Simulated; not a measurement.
# V_Rh in MgRh2O4 (Fd-3m), charge −2

How does the lattice of MgRh2O4 (Fd-3m) respond to V_Rh at charge −2, and which states lie at the filling edge? The model is a cell of 56 host atoms with 1 Rh taken out.

Method: plane-wave PAW DFT, PBEsol and LDA; relaxation and single points of a defect supercell at fixed charge in a uniform background.

## 1. The starting structure

The cell holds 55 atoms: 8 Mg, 15 Rh and 32 O. Its edges and angles: a = 8.527 Å, b = 8.527 Å, c = 8.527 Å, α = 90.0°, β = 90.0°, γ = 90.0°. It derives from MgRh2O4 (space group Fd-3m). Nearest the centre at fractional (0.375, 0.125, 0.375): O41 at 2.04 Å, O44 at 2.04 Å, O54 at 2.04 Å, O36 at 2.04 Å, O28 at 2.04 Å, O32 at 2.04 Å, Rh10 at 3.01 Å, Rh16 at 3.01 Å. The cell carries charge −2.

The host's dielectric constants go in as inputs: 7.23 for the electrons alone, 10.77 with the ions, computed on the host (DFPT, PBEsol).

The cell's shortest repeat is 8.5 Å.

The total moment is held at 1 μB.

## 2. Geometry, PBEsol

Each atom starts 0.05 Å or so off its site in a random direction: a symmetric start keeps its symmetry, and would miss off-centre moves and Jahn–Teller distortions. Forces are taken at the zone centre alone. The cell holds 2 electrons more than the neutral one, with a uniform background that keeps it neutral on the whole. The electron count is odd, so at least one spin is unpaired; this run locks the moment at 1 μB.

Contents of qm2_M1.relax/input.yaml:

```yaml
crystal:
  lattice:
    - [8.52662362, 0.0, 0.0]
    - [0.0, 8.52662362, 0.0]
    - [0.0, 0.0, 8.52662362]
  atoms:
    - { symbol: Mg, position: [0.25, 0.25, 0.75] }
    - { symbol: Mg, position: [0.25, 0.75, 0.25] }
    - { symbol: Mg, position: [0.75, 0.25, 0.25] }
    - { symbol: Mg, position: [0.75, 0.75, 0.75] }
    - { symbol: Mg, position: [0.0, 0.0, 0.5] }
    - { symbol: Mg, position: [0.0, 0.5, 0.0] }
    - { symbol: Mg, position: [0.5, 0.0, 0.0] }
    - { symbol: Mg, position: [0.5, 0.5, 0.5] }
    - { symbol: Rh, position: [0.375, 0.375, 0.125] }
    - { symbol: Rh, position: [0.375, 0.875, 0.625] }
    - { symbol: Rh, position: [0.875, 0.375, 0.625] }
    - { symbol: Rh, position: [0.875, 0.875, 0.125] }
    - { symbol: Rh, position: [0.375, 0.625, 0.875] }
    - { symbol: Rh, position: [0.875, 0.125, 0.875] }
    - { symbol: Rh, position: [0.875, 0.625, 0.375] }
    - { symbol: Rh, position: [0.125, 0.375, 0.375] }
    - { symbol: Rh, position: [0.125, 0.875, 0.875] }
    - { symbol: Rh, position: [0.625, 0.375, 0.875] }
    - { symbol: Rh, position: [0.625, 0.875, 0.375] }
    - { symbol: Rh, position: [0.125, 0.125, 0.125] }
    - { symbol: Rh, position: [0.125, 0.625, 0.625] }
    - { symbol: Rh, position: [0.625, 0.125, 0.625] }
    - { symbol: Rh, position: [0.625, 0.625, 0.125] }
    - { symbol: O, position: [0.11403531, 0.38596469, 0.61403531] }
    - { symbol: O, position: [0.11403531, 0.88596469, 0.11403531] }
    - { symbol: O, position: [0.61403531, 0.38596469, 0.11403531] }
    - { symbol: O, position: [0.61403531, 0.88596469, 0.61403531] }
    - { symbol: O, position: [0.13596469, 0.13596469, 0.36403531] }
    - { symbol: O, position: [0.13596469, 0.63596469, 0.86403531] }
    - { symbol: O, position: [0.63596469, 0.13596469, 0.86403531] }
    - { symbol: O, position: [0.63596469, 0.63596469, 0.36403531] }
    - { symbol: O, position: [0.36403531, 0.36403531, 0.36403531] }
    - { symbol: O, position: [0.36403531, 0.86403531, 0.86403531] }
    - { symbol: O, position: [0.86403531, 0.36403531, 0.86403531] }
    - { symbol: O, position: [0.86403531, 0.86403531, 0.36403531] }
    - { symbol: O, position: [0.36403531, 0.13596469, 0.13596469] }
    - { symbol: O, position: [0.36403531, 0.63596469, 0.63596469] }
    - { symbol: O, position: [0.86403531, 0.13596469, 0.63596469] }
    - { symbol: O, position: [0.86403531, 0.63596469, 0.13596469] }
    - { symbol: O, position: [0.38596469, 0.38596469, 0.88596469] }
    - { symbol: O, position: [0.38596469, 0.88596469, 0.38596469] }
    - { symbol: O, position: [0.88596469, 0.38596469, 0.38596469] }
    - { symbol: O, position: [0.88596469, 0.88596469, 0.88596469] }
    - { symbol: O, position: [0.38596469, 0.11403531, 0.61403531] }
    - { symbol: O, position: [0.38596469, 0.61403531, 0.11403531] }
    - { symbol: O, position: [0.88596469, 0.11403531, 0.11403531] }
    - { symbol: O, position: [0.88596469, 0.61403531, 0.61403531] }
    - { symbol: O, position: [0.13596469, 0.36403531, 0.13596469] }
    - { symbol: O, position: [0.13596469, 0.86403531, 0.63596469] }
    - { symbol: O, position: [0.63596469, 0.36403531, 0.63596469] }
    - { symbol: O, position: [0.63596469, 0.86403531, 0.13596469] }
    - { symbol: O, position: [0.11403531, 0.11403531, 0.88596469] }
    - { symbol: O, position: [0.11403531, 0.61403531, 0.38596469] }
    - { symbol: O, position: [0.61403531, 0.11403531, 0.38596469] }
    - { symbol: O, position: [0.61403531, 0.61403531, 0.88596469] }
  host:
    repeats: [1, 1, 1]
    atoms:
      - { symbol: Mg, position: [0.25, 0.25, 0.75] }
      - { symbol: Mg, position: [0.25, 0.75, 0.25] }
      # ... 54 more atoms of the perfect host
total_charge: -2
basis:
  ecutwfc: 420
  xc_grid: 2
hamiltonian:
  xc: pbesol
kpoints:
  mp_grid: { grid: [1, 1, 1] }
magnetization:
  spin_polarized: true
  initial_magnetization: 1
  spin_locking: { lock_magnetization: hard }
scf:
  occupations: { method: fixed }
  max_iter: 60
output:
  forces: true
  charged_corrections:
    epsilon: 7.23
    static_epsilon: 10.77
    defect_position: [0.375, 0.125, 0.375]
relax:
  f_tol: 0.02
  max_steps: 80
  random_displacement: { amplitude: 0.05, seed: 7326 }
checkpoint:
  write: "../qm2_M1.relax.run"
  compress: false
  write_wavefunctions: true
  write_every: 100000
```

Launch:

```console
$ dft run input.yaml --threads 4 --pin off --max-ram 6594MiB --backend cpu --events-out ev --progress --plain --runs-dir out
```

Numbers of over 12 decimals in the logs are rounded to 6 here.

Output:

```text
[... repeated set-up lines and file paths are left out, and long positions are rounded to six places ...]
Engine: dft, aarch64-unknown-linux-gnu
Pseudopotentials: kind: paw
Pseudopotential: Mg, paw, valence charge 10, recommended cutoff 420 eV (normal), Mg.paw
Pseudopotential: Rh, paw, valence charge 17, recommended cutoff 420 eV (normal), Rh.paw
Pseudopotential: O, paw, valence charge 6, recommended cutoff 420 eV (normal), O.paw
Functional definition: PBEsol
  exchange = pbesol_x
  correlation = pbesol_c
Crystal: 55 atoms, lattice volume = 619.914 Å³
Basis set: ecut = 420 eV, 12149 PW (Γ), exchange–correlation on 120×120×120 points (8 copies of the dense FFT grid, shifted against one another)
Bands: 320, of which v1, the nominal top of the filled ones, is band 265 counted from 1 (264 counted from 0)
Symmetry: 1 space group operations
k-points: 1
Non-local potential: Mg, projectors of the file, l = 0: 3, l = 1: 2, l = 2: 1
Non-local potential: Rh, projectors of the file, l = 0: 3, l = 1: 2, l = 2: 2, l = 3: 1
Non-local potential: O, projectors of the file, l = 0: 2, l = 1: 2, l = 2: 1
PAW form: soft (Blöchl's): semilocal exchange-correlation on the pseudo side does not see the compensation charge
PAW frozen core: Mg, regenerated for the run's functional, and the local potential with it (the file was generated under x = pbe(κ = 0.804, μ = 0.219515), c = pbe(β = 0.066725))
PAW frozen core: Rh, regenerated for the run's functional, and the local potential with it (the file was generated under x = pbe(κ = 0.804, μ = 0.219515), c = pbe(β = 0.066725))
PAW frozen core: O, regenerated for the run's functional, and the local potential with it (the file was generated under x = pbe(κ = 0.804, μ = 0.219515), c = pbe(β = 0.066725))
PAW one-centre angular grid: Mg, 110 points (default); XC on 64 Gauss nodes
PAW one-centre angular grid: Rh, 590 points (default); XC on 64 Gauss nodes
PAW one-centre angular grid: O, 110 points (default); XC on 64 Gauss nodes
Initial density: superposition of atomic densities (chi_scale 0.1, normalization cell, long waves kept (reshape's long-wave potential 0.26 eV rms))
Starting moments: Σ|m| = 1 μB on 55 of 55 sites
Initial wavefunctions: pseudopotential atomic-orbital guess
Functional: x = pbesol(κ = 0.804, μ = 0.123457), c = pbesol(β = 0.046)
SCF iter   1: F=—  HF=-128294.269138 eV  |F-HF|=—  |Δ(HF+E_count)|=         —  Δρ=6.91e-2 (↑6.91e-2 ↓6.90e-2)  dr2=3.85e1  dr2_m=1.18e-1  M=1.000 μB ∫|m|=1.088 μB  β_m=0.30  ethr=3.10e-3  ⟨swp⟩=5.0  Hψ=2146  notcnv=0  defer=104
preconditioner: auto → Resta (q_TF=auto, 2.657 Å⁻¹)  ε∞=7.7  [insulator: Δε(μ)=0.297 eV  Ē_g=10.722 eV  n_scr=202 (ndim 8)  ℏωp=27.7 eV  f_vac=0.003  ε∞_Penn≈7.7]
spin=Collinear: Resta preconditioning applied to the charge; magnetization (m = ρ↑ − ρ↓) channel mixes plain (no charge-response kernel on spin).
SCF iter   2: F=—  HF=-128289.656474 eV  |F-HF|=—  |Δ(HF+E_count)|=    4.61e0  Δρ=4.67e-2 (↑4.67e-2 ↓4.64e-2)  dr2=1.36e1  dr2_m=5.27e-2  M=1.000 μB ∫|m|=1.099 μB  β_m=0.50  ethr=3.10e-3  ⟨swp⟩=2.0  Hψ=721  notcnv=0  defer=98
SCF iter   3: F=—  HF=-128287.426789 eV  |F-HF|=—  |Δ(HF+E_count)|=    2.23e0  Δρ=1.54e-2 (↑1.48e-2 ↓1.54e-2)  dr2=2.67e0  dr2_m=3.16e-2  M=1.000 μB ∫|m|=1.139 μB  β_m=0.55  ethr=2.57e-3  ⟨swp⟩=2.0  Hψ=948  notcnv=0  defer=98
SCF iter   4: F=—  HF=-128287.171575 eV  |F-HF|=—  |Δ(HF+E_count)|=   2.55e-1  Δρ=5.66e-3 (↑3.38e-3 ↓5.66e-3)  dr2=6.76e-1  dr2_m=1.89e-2  M=1.000 μB ∫|m|=1.180 μB  β_m=0.55  ethr=5.05e-4  ⟨swp⟩=3.0  Hψ=828  notcnv=0  defer=107
SCF iter   5: F=—  HF=-128287.146277 eV  |F-HF|=—  |Δ(HF+E_count)|=   2.53e-2  Δρ=2.69e-3 (↑2.31e-3 ↓2.69e-3)  dr2=1.71e-1  dr2_m=1.98e-3  M=1.000 μB ∫|m|=1.191 μB  β_m=0.67  ethr=1.28e-4  ⟨swp⟩=2.0  Hψ=715  notcnv=0  defer=107
SCF iter   6: F=—  HF=-128287.175325 eV  |F-HF|=—  |Δ(HF+E_count)|=   2.90e-2  Δρ=1.52e-3 (↑1.32e-3 ↓1.52e-3)  dr2=5.78e-2  dr2_m=5.52e-4  M=1.000 μB ∫|m|=1.202 μB  β_m=0.65  ethr=3.22e-5  ⟨swp⟩=2.0  Hψ=839  notcnv=0  defer=107
SCF iter   7: F=—  HF=-128287.182050 eV  |F-HF|=—  |Δ(HF+E_count)|=   6.73e-3  Δρ=6.21e-4 (↑5.24e-4 ↓6.21e-4)  dr2=9.49e-3  dr2_m=8.11e-5  M=1.000 μB ∫|m|=1.207 μB  β_m=0.63  ethr=1.09e-5  ⟨swp⟩=2.0  Hψ=839  notcnv=0  defer=107
SCF iter   8: F=—  HF=-128287.184898 eV  |F-HF|=—  |Δ(HF+E_count)|=   2.85e-3  Δρ=1.94e-4 (↑1.81e-4 ↓1.94e-4)  dr2=1.09e-3  dr2_m=9.60e-6  M=1.000 μB ∫|m|=1.208 μB  β_m=0.74  ethr=1.79e-6  ⟨swp⟩=2.0  Hψ=925  notcnv=0  defer=107
SCF iter   9: F=—  HF=-128287.185745 eV  |F-HF|=—  |Δ(HF+E_count)|=   8.48e-4  Δρ=1.43e-4 (↑1.16e-4 ↓1.43e-4)  dr2=5.43e-4  dr2_m=5.49e-6  M=1.000 μB ∫|m|=1.208 μB  β_m=0.72  ethr=2.06e-7  ⟨swp⟩=2.0  Hψ=847  notcnv=0  defer=107
SCF iter  10: F=—  HF=-128287.185863 eV  |F-HF|=—  |Δ(HF+E_count)|=   1.17e-4  Δρ=6.73e-5 (↑5.27e-5 ↓6.73e-5)  dr2=1.02e-4  dr2_m=1.48e-6  M=1.000 μB ∫|m|=1.207 μB  β_m=0.70  ethr=1.03e-7  ⟨swp⟩=2.0  Hψ=835  notcnv=0  defer=107
SCF iter  11: F=—  HF=-128287.185870 eV  |F-HF|=—  |Δ(HF+E_count)|=   7.11e-6  Δρ=3.83e-5 (↑2.87e-5 ↓3.83e-5)  dr2=3.17e-5  dr2_m=5.01e-7  M=1.000 μB ∫|m|=1.207 μB  β_m=0.65  ethr=1.93e-8  ⟨swp⟩=2.0  Hψ=835  notcnv=0  defer=107
SCF iter  12: F=-128287.185868 eV  HF=-128287.185869 eV  |F-HF|=7.89e-7  |Δ(HF+E_count)|=   6.44e-7  Δρ=1.62e-5 (↑1.50e-5 ↓1.62e-5)  dr2=6.20e-6  dr2_m=4.61e-8  M=1.000 μB ∫|m|=1.207 μB  ethr=1.89e-9  ⟨swp⟩=3.0  Hψ=1595  notcnv=0
SCF 1 converged in 12 iterations: F = -128287.185868 eV  dr2 = 6.20e-6
  greatest PAW one-centre occupation: 1.000 electrons in one spin orbital (limit 2), on the Mg atom at site 7 (counted from 0), in its partial waves of l = 0
relax step   1: F+E_penalty+E_count = -128287.18586832 eV  Δ(F+E_penalty+E_count) = +0.000e0 eV  max|allowed force component| = 2.824e0 eV/Å  Δτ_max = 0.0000 Å  (12 SCF iters, dr2 threshold 1.00e-5 eV, accepted)
[... the SCF cycles and remarks between the steps are left out from here to the last step ...]
relax step   2: F+E_penalty+E_count = -128289.25425289 eV  Δ(F+E_penalty+E_count) = -2.068e0 eV  max|allowed force component| = 8.052e-1 eV/Å  Δτ_max = 0.1779 Å  (8 SCF iters, dr2 threshold 1.00e-4 eV, accepted)
relax step   3: F+E_penalty+E_count = -128289.68655532 eV  Δ(F+E_penalty+E_count) = -4.323e-1 eV  max|allowed force component| = 9.025e-2 eV/Å  Δτ_max = 0.0996 Å  (9 SCF iters, dr2 threshold 4.05e-5 eV, accepted)
relax step   4: F+E_penalty+E_count = -128289.69091404 eV  Δ(F+E_penalty+E_count) = -4.359e-3 eV  max|allowed force component| = 1.178e-2 eV/Å  Δτ_max = 0.0143 Å  (8 SCF iters, dr2 threshold 5.09e-7 eV, accepted)
iter 1 solved again at ethr=5.04e-11 eV; its pass at ethr=3.10e-3 eV (dr2=2.67e-7 eV) is discarded
SCF iter   1: F=—  HF=-128289.690914 eV  |F-HF|=—  |Δ(HF+E_count)|=         —  Δρ=3.36e-6 (↑2.89e-6 ↓3.36e-6)  dr2=2.67e-7  dr2_m=2.57e-9  M=1.000 μB ∫|m|=1.189 μB  β_m=0.30  ethr=5.04e-11  ⟨swp⟩=1.0  Hψ=1660  notcnv=0  defer=98
SCF iter   2: F=—  HF=-128289.690914 eV  |F-HF|=—  |Δ(HF+E_count)|=   1.87e-8  Δρ=1.80e-6 (↑1.80e-6 ↓1.80e-6)  dr2=1.03e-7  dr2_m=3.87e-10  M=1.000 μB ∫|m|=1.189 μB  β_m=0.43  ethr=5.04e-11  ⟨swp⟩=2.0  Hψ=773  notcnv=0  defer=98
SCF iter   3: F=-128289.690914 eV  HF=-128289.690914 eV  |F-HF|=3.51e-8  |Δ(HF+E_count)|=   4.41e-8  Δρ=1.19e-6 (↑1.16e-6 ↓1.19e-6)  dr2=5.58e-8  dr2_m=2.13e-10  M=1.000 μB ∫|m|=1.189 μB  ethr=1.89e-11  ⟨swp⟩=3.0  Hψ=1321  notcnv=0
SCF 5 converged in 3 iterations: F = -128289.690914 eV  dr2 = 5.58e-8
relax step   5: F+E_penalty+E_count = -128289.69091416 eV  Δ(F+E_penalty+E_count) = -1.125e-7 eV  max|allowed force component| = 1.173e-2 eV/Å  Δτ_max = 0.0000 Å  (3 SCF iters, accepted)
NSCF: frozen V_eff on 1 k-points
the band table was solved once a step of the walk had ended and its energy, with any forces and stress, was formed, with the checks that follow a solve (2418 applications of the Hamiltonian). They found nothing against the state; [...]
SCF converged after 3 iterations
Magnetization: 1.0000 μB (265.0000 up, 264.0000 down)
Absolute magnetization: 1.1441 μB (∫|ρ↑−ρ↓|, with the PAW one-centre terms)
Spin contamination: 0.0022 ħ² per cell (⟨S²⟩ above its minimum at these occupations)
Per-site moments (μB) at R_I (Å): [(-4.401692773547693e-5, 0.797268), (-4.3783602972718675e-5, 0.797278), (-4.4221903417589885e-5, 0.797312), [... 52 left out ...]
Free energy (F): -128289.690914 eV
Harris-Foulkes:  -128289.690914 eV  (|F-HF|=3.51e-8)
Internal energy: -128289.690914 eV  (E = F + TS)
E sigma→0 (E₀):  -128289.690914 eV
Fermi energy:    12.093509 (↑ 12.093509, ↓ 11.875831) eV
--- Per-component energies (eV) ---
  E_band       = -5910.892172
  E_kinetic    = 14832.639192
  E_local      = -59369.475223  (includes V_loc(G=0)·N_el)
  E_nonlocal   = 7699.505558
  E_hartree    = 21910.778436
  E_xc         = -5869.548642
  E_vxc        = -7458.767187  (∫ρ·V_xc dr)
  E_paw        = -59991.127395  (= ΣΔE_a)
  E_vpaw       = -5436.450770  (= ΣTr[D̂ρ^β])
  E_aug_tail   = 0.095781  (compensation charges beyond the density's cutoff)
  E_ewald      = -47508.301729
  E_core_change = 5.743107  (= ΣΔE_core)
  E_smearing   = -0.000000  (= −TS)
  E_closure    = 0.000000  (closes the sum)
  E_deformation_potential = -36.145014  (in the stress; not in F)
  Σ components = -128289.690914   (vs F -128289.690914, Δ=0.00e0)
--- Forces (eV/Å), atoms counted from 1 ---
  atom   1  Mg    -0.00561425     0.00363552     0.00178323
  atom   2  Mg    -0.00343044    -0.00268450    -0.00403464
  [... 7 atoms left out ...]
  atom  10  Rh    -0.01092757     0.00369502    -0.00182209
  [... 5 atoms left out ...]
  atom  16  Rh     0.00481055    -0.00508718     0.00981812
  [... 2 atoms left out ...]
  atom  19  Rh    -0.00365992     0.00235283    -0.01172661
  atom  20  Rh     0.00484604    -0.01126672     0.00595552
  [... 7 atoms left out ...]
  atom  28  O      0.00855730     0.00840055    -0.00742726
  [... 3 atoms left out ...]
  atom  32  O     -0.00778186    -0.00907686    -0.00845353
  [... 3 atoms left out ...]
  atom  36  O     -0.00811176     0.00795750     0.00823526
  [... 4 atoms left out ...]
  atom  41  O      0.00869693     0.01019521     0.00802680
  [... 2 atoms left out ...]
  atom  44  O      0.01027776    -0.00794421    -0.00899738
  [... 9 atoms left out ...]
  atom  54  O     -0.00730042    -0.00758321     0.00816826
  [... 1 atom left out ...]
  max |Σ_I F_I| component: 2.13e-5 eV/Å
--- Charged-cell corrections in eV (Makov–Payne, q = -2.000 e, ε = 10.770) ---
  F (periodic)     = -128289.690914  (uncorrected; the corrections below are reported, never added to it)
  E_corr1          = +0.889803  (monopole, q²α_M/2εL)
  F Makov-Payne    = -128288.801111  (F + E_corr1; no measured alignment; for a localised charge, not one spread in a band: unchecked)
  no potential alignment in this run, which stands beside a crystal: run the host's input off dft write-host-input, and read the two finished runs by dft place-levels (neither reads a slab, a wire or a sheet, whose cell leaves a vacuum)
--- Band table (eV) ---
  k-point 0 ↑: bands = ["-67.1069", "-67.1040", "-67.1003", "-67.1002", [... 312 left out ...] "19.6413", "19.7326", "19.7329", "19.8392"]
  k-point 0 ↓: bands = ["-67.0908", "-67.0876", "-67.0876", "-67.0830", [... 312 left out ...] "19.6497", "19.7390", "19.7393", "19.8621"]
--- Relaxed structure (5 steps of the walk, 5 accepted, 0 SCFs on fresh bases) ---
  F+E_penalty+E_count = -128289.69091416 eV   max|allowed force component| = 1.173e-2 eV/Å
  atoms:
    - { symbol: Mg, position: [0.253805, 0.245852, 0.751450] }
    - { symbol: Mg, position: [0.253757, 0.748774, 0.254346] }
    [... 7 atoms left out ...]
    - { symbol: Rh, position: [0.374670, 0.876405, 0.623792] }
    [... 5 atoms left out ...]
    - { symbol: Rh, position: [0.126057, 0.373553, 0.375181] }
    [... 2 atoms left out ...]
    - { symbol: Rh, position: [0.623185, 0.876431, 0.375252] }
    - { symbol: Rh, position: [0.126045, 0.125032, 0.126619] }
    [... 7 atoms left out ...]
    - { symbol: O, position: [0.110109, 0.143592, 0.356578] }
    [... 3 atoms left out ...]
    - { symbol: O, position: [0.356015, 0.389429, 0.356626] }
    [... 3 atoms left out ...]
    - { symbol: O, position: [0.356009, 0.143585, 0.110756] }
    [... 4 atoms left out ...]
    - { symbol: O, position: [0.393233, 0.860440, 0.393845] }
    [... 2 atoms left out ...]
    - { symbol: O, position: [0.393206, 0.106366, 0.639681] }
    [... 9 atoms left out ...]
    - { symbol: O, position: [0.639007, 0.106393, 0.393801] }
    [... 1 atom left out ...]
```

It took 35 s on 4 threads of Arm Neoverse V2, shared host; peak memory 1.5 GiB; 2.3 min of CPU time.

Step by step:

| step | energy less that of the first step (eV) | largest force component (eV/Å) |
| --- | --- | --- |
| 1 | 0.0000 | 2.8235 |
| 2 | -2.0684 | 0.8052 |
| 3 | -2.5007 | 0.0902 |
| 4 | -2.5050 | 0.0118 |
| 5 | -2.5050 | 0.0117 |

The atoms that moved most (Å, from the sites as typed, ahead of the random displacement, the mean shift of all atoms taken out):

| atom | dx | dy | dz | length |
| --- | --- | --- | --- | --- |
| O41 | 0.065 | -0.218 | 0.065 | 0.236 |
| O28 | -0.217 | 0.065 | -0.065 | 0.236 |
| O44 | 0.065 | -0.065 | 0.217 | 0.236 |
| O36 | -0.065 | 0.065 | -0.217 | 0.236 |
| O32 | -0.065 | 0.217 | -0.065 | 0.235 |
| O54 | 0.216 | -0.065 | 0.065 | 0.235 |
| Mg3 | 0.011 | -0.036 | 0.036 | 0.052 |
| Mg8 | -0.035 | 0.011 | -0.036 | 0.052 |

The largest force component ends at 0.0117 eV/Å, within the tolerance of 0.02 eV/Å. The energy fell by 2.51 eV, counted from the randomly displaced start.

Neighbours of the ideal centre at the end:

| atom | distance (Å) |
| --- | --- |
| O54 | 2.262 |
| O36 | 2.264 |
| O32 | 2.266 |
| O41 | 2.267 |
| O44 | 2.268 |
| O28 | 2.270 |
| Rh19 | 2.995 |
| Rh9 | 2.996 |
| Rh22 | 2.996 |
| Rh20 | 2.999 |
| Rh10 | 2.999 |
| Rh16 | 3.000 |

(Part 1 of 2 ends here.)

[Logs are printed without paths, hosts, clocks, repeated set-up lines and the standing remarks that a program may print on its own settings, such as how far it seeks lower states.]

[Hosts, paths, dates, database ids (printed as entryN), source tags and the programs' standing remarks are cut or masked in the printed files.]

[A defect's name tells the site on which it was built; relaxed atoms can leave that site.]

[For some hosts the program warned that the k-mesh of the response run may be too coarse for force constants and the static dielectric constant; such warnings are not shown here.]
